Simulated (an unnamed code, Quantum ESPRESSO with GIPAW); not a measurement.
# RbH: NMR parameters from first principles

Wanted: NMR shieldings for each site of RbH.

Method: DFT, PBE, plane-wave PAW (pslibrary 1.0.0 recipes), scalar-relativistic, GIPAW; a patched development version of the program, in Quantum ESPRESSO with GIPAW 8.0dev (patched build).

## Step 1: Starting point

The structure is cubic, space group Fm-3m (No. 225). Conventional cell: a = 6.037 Å, b = 6.037 Å, c = 6.037 Å, α = 90.00°, β = 90.00°, γ = 90.00°. Rb has 6 H at 3.02 Å nearest. H has 6 Rb at 3.02 Å nearest. Farther neighbours are not listed.

The cell is an entry of the Crystallography Open Database; it need not be the form that is stable at ambient conditions.

A relaxation of the hydrogen atoms beforehand (Quantum ESPRESSO with GIPAW) moved none by more than 0.003 Å.

## Step 2: The SCF step

GIPAW is a response on top of the ground state, so the wavefunctions come first. Their errors pass straight into the induced current, hence the tight threshold. No empty states are asked for: the response is solved without them. The D3 switch adds an energy alone and leaves the states untouched. The mesh has a spacing of 0.26 Å⁻¹ at most. The PAW files were made with ld1.x from the pslibrary 1.0.0 recipes, with GIPAW reconstruction switched on.

The input, scf.in:

```
&control
  calculation = 'scf'
  prefix = 'x'
  outdir = './tmp/'
  pseudo_dir = './'
/
&system
  ibrav = 0
  nat = 2
  ntyp = 2
  ecutwfc = 55
  ecutrho = 330
  nbnd = 5
  vdw_corr = 'grimme-d3'
  dftd3_version = 4
/
&electrons
  conv_thr = 1.0d-10
  mixing_beta = 0.7
  electron_maxstep = 100
/
ATOMIC_SPECIES
  Rb 85.468 Rb.pbe-spn-kjpaw_psl.1.0.0-gipaw.UPF
  H 1.008 H.pbe-kjpaw_psl.1.0.0-gipaw.UPF
CELL_PARAMETERS angstrom
  0.00000000 3.01850000 3.01850000
  3.01850000 0.00000000 3.01850000
  3.01850000 3.01850000 0.00000000
ATOMIC_POSITIONS crystal
  Rb 0.00000000 0.00000000 0.00000000
  H 0.50000000 0.50000000 0.50000000
K_POINTS automatic
  7 7 7 0 0 0
```

Command:

```console
> mpirun -np 2 pw.x -nk 2 -in scf.in > scf.out
```

What it wrote:

```text
using ibrav=0 with symmetry is DISCOURAGED, use correct ibrav instead

     bravais-lattice index     =            0
     lattice parameter (alat)  =       8.0669  a.u.
     unit-cell volume          =     371.1933 (a.u.)^3
     number of atoms/cell      =            2
     number of atomic types    =            2
     number of electrons       =        10.00
     number of Kohn-Sham states=            5
     kinetic-energy cutoff     =      55.0000  Ry
     charge density cutoff     =     330.0000  Ry
     scf convergence threshold =      1.0E-10
     mixing beta               =       0.7000
     number of iterations used =            8  plain     mixing
     Exchange-correlation= SLA-PW-PBX-PBC
                           (   1   4   3   4   0   0   0)
[...]
Rb                9.00    85.46800     Rb( 1.00)
     H                 1.00     1.00800     H ( 1.00)

     48 Sym. Ops., with inversion, found
[...]
DFT-D3 Dispersion Correction (3-body terms):
       Reference C6 values for interpolation:

         atom   Coordination number   C6
         H          0.912             6.05
         H          0.000            15.18
         Rb         0.000         12277.55
         Rb         0.974           952.52

       Values used:

         atom   Coordination number  R0_AB[au]  C6      C8
         Rb        14.411            4.363    952.52 260868.18
         H          2.449            2.062      6.05     73.18

         Molecular C6 ( Ry / a.u.^6 ) =      1099.36

     number of k points=    20
[...]
Dense  grid:    37461 G-vectors     FFT dimensions: (  48,  48,  48)

     Smooth grid:    20395 G-vectors     FFT dimensions: (  40,  40,  40)

     Check: negative core charge=   -0.000002

     Initial potential from superposition of free atoms

     starting charge       9.9772, renormalised to      10.0000
     Starting wfcs are    9 randomized atomic wfcs

     Self-consistent Calculation

     iteration #  1     ecut=    55.00 Ry     beta= 0.70
     Davidson diagonalization with overlap
     ethr =  1.00E-02,  avg # of iterations =  1.1

     total energy              =    -241.07948934 Ry
     estimated scf accuracy    <       0.16209994 Ry

     iteration #  2     ecut=    55.00 Ry     beta= 0.70
     Davidson diagonalization with overlap
     ethr =  1.62E-03,  avg # of iterations =  2.8

     total energy              =    -241.11987383 Ry
     estimated scf accuracy    <       0.01024546 Ry

     iteration #  3     ecut=    55.00 Ry     beta= 0.70
     Davidson diagonalization with overlap
     ethr =  1.02E-04,  avg # of iterations =  2.0

     total energy              =    -241.12143505 Ry
     estimated scf accuracy    <       0.00037331 Ry

[...]
total energy              =    -241.12159836 Ry
[...]
iteration #  9     ecut=    55.00 Ry     beta= 0.70
     Davidson diagonalization with overlap
     ethr =  2.08E-11,  avg # of iterations =  3.0

     total energy              =    -241.12159836 Ry
     estimated scf accuracy    <          1.4E-09 Ry

     iteration # 10     ecut=    55.00 Ry     beta= 0.70
     Davidson diagonalization with overlap
     ethr =  1.42E-11,  avg # of iterations =  2.0

     End of self-consistent calculation
     [one-electron energies left out]

!    total energy              =    -241.12159836 Ry
     total all-electron energy =     -5963.665237 Ry
     estimated scf accuracy    <          3.6E-11 Ry

     The total energy is the sum of the following terms:
     one-electron contribution =     -14.76336493 Ry
     hartree contribution      =      10.41446843 Ry
     xc contribution           =     -20.03134842 Ry
     ewald contribution        =     -34.67428915 Ry
     DFT-D3 Dispersion         =      -0.01636613 Ry
     one-center paw contrib.   =    -182.05069816 Ry

     convergence has been achieved in  10 iterations
[...]
JOB DONE.
```

Wall time 8.4 s (2 MPI ranks of Arm Neoverse V1, shared host); peak memory 0.3 GiB.

It converged in 10 cycles to an estimated accuracy of 4e-11 Ry, on 20 irreducible k-points.

## Step 3: GIPAW: job nmr

A uniform field breaks periodicity, so gipaw.x applies it as a wave of small q and takes the limit. It solves for the first-order states, builds the induced current and gets the field at each nucleus by Biot–Savart; the PAW spheres add what the smooth waves miss near the nuclei. pawproj makes the reconstruction use the PAW data sets' own projectors.

The input, nmr.in:

```
&inputgipaw
  job = 'nmr'
  prefix = 'x'
  tmp_dir = './tmp/'
  restart_mode = 'from_scratch'
  verbosity = 'low'
  q_gipaw = 0.01
  spline_ps = .true.
  conv_threshold = 1.0d-14
  use_nmr_macroscopic_shape = .true.
  pawproj(1) = .true.
  pawproj(2) = .true.
/
```

Command:

```console
> mpirun -np 2 gipaw.x -nk 2 -in nmr.in > nmr.out
```

What it wrote:

```text
[banner, memory and clock lines left out]
[a note of our patched build left out]

     Parallelizing q-star over 1 images

     IMPORTANT: XC functional enforced from input :
     Exchange-correlation= PBE
                           (   1   4   3   4   0   0   0)
     Any further DFT definition will be discarded
     Please, verify this is what you really want

     Check: negative core charge=   -0.000002
[...]
projs nearly linearly dependent: l=0  n1,n2= 1, 2  s=  0.99581283
[...]
projs nearly linearly dependent: l=0  n1,n2= 1, 2  s=  0.99968852
[...]
alpha_pv=     52.0958 eV

     spline_ps is .false., expect some extrapolation errors

     q-space interpolation up to    66.00 Rydberg

     GIPAW job: nmr
     NMR macroscopic correction: yes
             0.6667          0.0000          0.0000
             0.0000          0.6667          0.0000
             0.0000          0.0000          0.6667
[...]
Computing the magnetic susceptibility     isolve=0    ethr=  0.1000E-13
     Starting from scratch
     k-point #    1 of    10      pool #  1    cpu time:       1.3
[...]
End of magnetic susceptibility calculation

     f-sum rule (1st term):
           -11.1477         -0.0000         -0.0000
            -0.0000        -11.1477         -0.0000
             0.0000         -0.0000        -11.1477

     f-sum rule (2nd term):
            -0.0390         -0.0000         -0.0000
            -0.0000         -0.0390         -0.0000
            -0.0000         -0.0000         -0.0390

     f-sum rule (should be   -11.1867):
           -11.1867         -0.0000         -0.0000
            -0.0000        -11.1867         -0.0000
             0.0000         -0.0000        -11.1867

[... susceptibilities left out ...]
     Contributions to the NMR chemical shifts: -------------------------------

     Macroscopic shape contribution in ppm:                    5.29
             5.2913         -0.0000          0.0000
            -0.0000          5.2913          0.0000
             0.0000          0.0000          5.2913

     Core contribution in ppm:

     Atom  1  Rb  pos: (  0.000000  0.000000  0.000000)  core sigma:        3328.08
     Atom  2  H   pos: (  0.707107  0.707107  0.707107)  core sigma:           0.00

     Bare contribution in ppm:

     Atom  1  Rb  pos: (  0.000000  0.000000  0.000000)  bare sigma:         106.36
[...]
Atom  2  H   pos: (  0.707107  0.707107  0.707107)  bare sigma:          19.11
[...]
Diamagnetic contribution in ppm:

     Atom  1  Rb  pos: (  0.000000  0.000000  0.000000)  dia sigma:         -16.01
[...]
Atom  2  H   pos: (  0.707107  0.707107  0.707107)  dia sigma:           0.90
[...]
Paramagnetic contribution in ppm:

     Atom  1  Rb  pos: (  0.000000  0.000000  0.000000)  para sigma:       -1123.90
[...]
Atom  2  H   pos: (  0.707107  0.707107  0.707107)  para sigma:           0.00
[...]
Paramagnetic US occ-occ contribution in ppm:

     Atom  1  Rb  pos: (  0.000000  0.000000  0.000000)  para_oo sigma:          -0.03
[...]
Atom  2  H   pos: (  0.707107  0.707107  0.707107)  para_oo sigma:           0.00
[...]
Paramagnetic US L_R Q_R contribution in ppm:

     Atom  1  Rb  pos: (  0.000000  0.000000  0.000000)  para_lq sigma:         728.79
[...]
Atom  2  H   pos: (  0.707107  0.707107  0.707107)  para_lq sigma:           0.00
[...]
Total NMR chemical shifts in ppm: ---------------------------------------
     (adopting the Simpson convention for anisotropy and asymmetry)-----------

     Atom  1  Rb  pos: (  0.000000  0.000000  0.000000)  Total sigma:        3028.58
          3028.5766          0.0000          0.0000
             0.0000       3028.5766          0.0000
             0.0000          0.0000       3028.5766

     Rb      1    anisotropy:      0.00    eta:    0.0000
[...]
Atom  2  H   pos: (  0.707107  0.707107  0.707107)  Total sigma:          25.30
            25.3034         -0.0000          0.0000
            -0.0000         25.3034          0.0000
             0.0000          0.0000         25.3034

     H       2    anisotropy:      0.00    eta:    0.0000
[...]
```

Wall time 44 s (2 MPI ranks); peak memory 0.22 GiB; 89 s of CPU time.

The f-sum rule is met to 0 of 11.2 (0 %). Converged shieldings require that this miss be small, but a small miss does not prove them.

From the symmetric part of each tensor, with principal values σ11 ≤ σ22 ≤ σ33: σ_iso is their mean, the span is σ33 − σ11 and the skew 3(σ_iso − σ22)/span. (gipaw.x prints an anisotropy in another convention.)

```tsv
site	atom no.	atoms in cell	σ_iso (ppm)	span (ppm)	skew
Rb	1	1	3023	0	-
H	2	1	20.01	0.00	-
```

The printed totals hold a macroscopic shape term of 5.3 ppm, which is taken off the shieldings here and below (some reference lines add a sphere's term back, as they say). It is the term of a spherical sample, from the valence susceptibility, a rough estimate, since the susceptibility converges slowly and lacks part of the PAW terms. Differences within the crystal don't depend on it, but shieldings of different compounds can't be compared to better than a few ppm without it.

Rb and H sit on cubic site symmetry, where the tensor must be isotropic.

How the isotropic values are made up (ppm). The core part is that of the free atom's core; bare is the current of the smooth valence states; the last two are what the PAW spheres add to the diamagnetic and the paramagnetic current:

```tsv
site	core	bare	reconstruction, dia	reconstruction, para
Rb	3328.1	106.4	-16.0	-395.1
H	0.0	19.1	0.9	0.0
```

The quadrupolar nuclei (2H and 87Rb) sit on sites where the field gradient vanishes by symmetry, so they have no quadrupolar coupling.

## Step 4: From shieldings to shifts

Covalently bonded atoms count as neighbours within 1.18 times the sum of their radii. Otherwise a cation's neighbours lie within 1.2 times its shortest bond (1.3 for large cations, each anion's radius taken off where they differ), and an anion's are the cations that count it.

```tsv
site	atom no.	atoms in cell	surroundings	bonds (Å)	σ_iso (ppm)
Rb	1	1	RbH6	3.018	3023
H	2	1	bound to Rb6	3.018	20.01
```

## Step 5: Cost against result

Each row names what was changed: another functional shows how far the paramagnetic term hangs on the exchange-correlation form; another cutoff tests the basis; another cell volume at fixed fractional coordinates shows the pull of bond length.

Changes of σ_iso (ppm) against the run above (PBE, cutoffs 55 and 330 Ry, mesh 7×7×7, 1.8 min). Times are CPU times of pw.x and gipaw.x together, on 2 MPI ranks of Arm Neoverse V1, shared host; on a shared host they are rough.

```tsv
run	CPU time	f-sum miss	Rb	H
BLYP	1.8 min	0	+9.5	+0.49
cutoffs 35 and 260 Ry (coarse on purpose)	47 s	0.0027	-3.0	-0.18
volume × 1.040	1.8 min	0	+14.3	+0.10
```

The largest move is +14.3 ppm, on Rb, from volume × 1.040.

## Step 6: A run with a fault

One more run, with a slip of the kind that is easily made.

nmr.in: that of step 3 with these lines changed.

```diff
@@ -6,3 +6,3 @@
   verbosity = 'low'
-  q_gipaw = 0.01
+  q_gipaw = 0.5
   spline_ps = .true.
```

What it wrote:

```text
[banner, memory and clock lines left out]
[a note of our patched build left out]

     Parallelizing q-star over 1 images

     IMPORTANT: XC functional enforced from input :
     Exchange-correlation= PBE
                           (   1   4   3   4   0   0   0)
     Any further DFT definition will be discarded
     Please, verify this is what you really want

     Check: negative core charge=   -0.000002
[...]
projs nearly linearly dependent: l=0  n1,n2= 1, 2  s=  0.99581283
[...]
projs nearly linearly dependent: l=0  n1,n2= 1, 2  s=  0.99968852
[...]
alpha_pv=     52.0958 eV

     spline_ps is .false., expect some extrapolation errors

     q-space interpolation up to    66.00 Rydberg

     GIPAW job: nmr
     NMR macroscopic correction: yes
             0.6667          0.0000          0.0000
             0.0000          0.6667          0.0000
             0.0000          0.0000          0.6667
[...]
Computing the magnetic susceptibility     isolve=0    ethr=  0.1000E-13
     Starting from scratch
[...]
Paramagnetic contribution in ppm:

     Atom  1  Rb  pos: (  0.000000  0.000000  0.000000)  para sigma:       -1263.42
[...]
Atom  2  H   pos: (  0.707107  0.707107  0.707107)  para sigma:           0.00
[...]
Paramagnetic US occ-occ contribution in ppm:

     Atom  1  Rb  pos: (  0.000000  0.000000  0.000000)  para_oo sigma:           0.02
[...]
Atom  2  H   pos: (  0.707107  0.707107  0.707107)  para_oo sigma:           0.00
[...]
Paramagnetic US L_R Q_R contribution in ppm:

     Atom  1  Rb  pos: (  0.000000  0.000000  0.000000)  para_lq sigma:         728.79
[...]
Atom  2  H   pos: (  0.707107  0.707107  0.707107)  para_lq sigma:           0.00
[...]
Total NMR chemical shifts in ppm: ---------------------------------------
     (adopting the Simpson convention for anisotropy and asymmetry)-----------

     Atom  1  Rb  pos: (  0.000000  0.000000  0.000000)  Total sigma:        2871.64
[...]
Rb      1    anisotropy:      0.00    eta:    0.0000
[...]
Atom  2  H   pos: (  0.707107  0.707107  0.707107)  Total sigma:          24.06
[...]
H       2    anisotropy:     -0.00    eta:    0.0000
[...]
```

Run time: 46 s. Hardware: 2 MPI ranks; peak memory 0.22 GiB; 93 s of CPU time.

The run ends without an error, but the fault (a field wave vector far too long) moves σ_iso of Rb by -156.7 ppm (both without the shape term); the f-sum rule is missed by 0.0021 electrons. Its numbers are not to be used. The field is then no longer uniform over the cell, and the limit q → 0 is not reached.

## Step 7: Results

| Property | Result |
| --- | --- |
| 1H shielding without shape term | 20.01 ppm |
| 87Rb shielding without shape term | 3023 ppm |

What this shows: 1H has one site (bound to Rb6), with isotropic shielding 20.01 ppm (shape term left out). A shift needs a reference, δ = σ_ref − σ, fixed on measured compounds; for 1H of this kind at this level too few were at hand, or they scattered too widely about a line, so none is given. A finer mesh and a higher cutoff were not carried through on these files. The cheaper run with cutoffs 35 and 260 Ry takes about 45 % of the time and is off by 0.18 ppm on H, and by 3 ppm at most. The largest change with the functional is 9.5 ppm in absolute shielding; part of that drops out once each functional has its own reference line. The scalar-relativistic files are used with non-relativistic response operators, which weighs most on the heavy atoms' own shieldings. Hydrogen's values are less sure: the bulk susceptibility matters on its narrow scale, and it is treated as a fixed classical nucleus at 0 K. This build of gipaw.x prints that it is not audited and that its numbers are no references by themselves. It also reports spline_ps as false although the input sets it; why was not traced. 1 further run of this session failed or came with warnings and is not shown (1 stopped by an error).

[Banner, clock, file and message-heading lines were taken out of the pw.x and gipaw.x logs.]

[Logs are printed without paths, hosts, clocks, repeated set-up lines and the standing remarks that a program may print on its own settings, such as how far it seeks lower states.]

[Hosts, paths, dates, database ids (printed as entryN), source tags and the programs' standing remarks are cut or masked in the printed files.]

[Where no reference line passes its bar on scatter, no shift is given, so a measured shift of this compound may stand uncompared.]
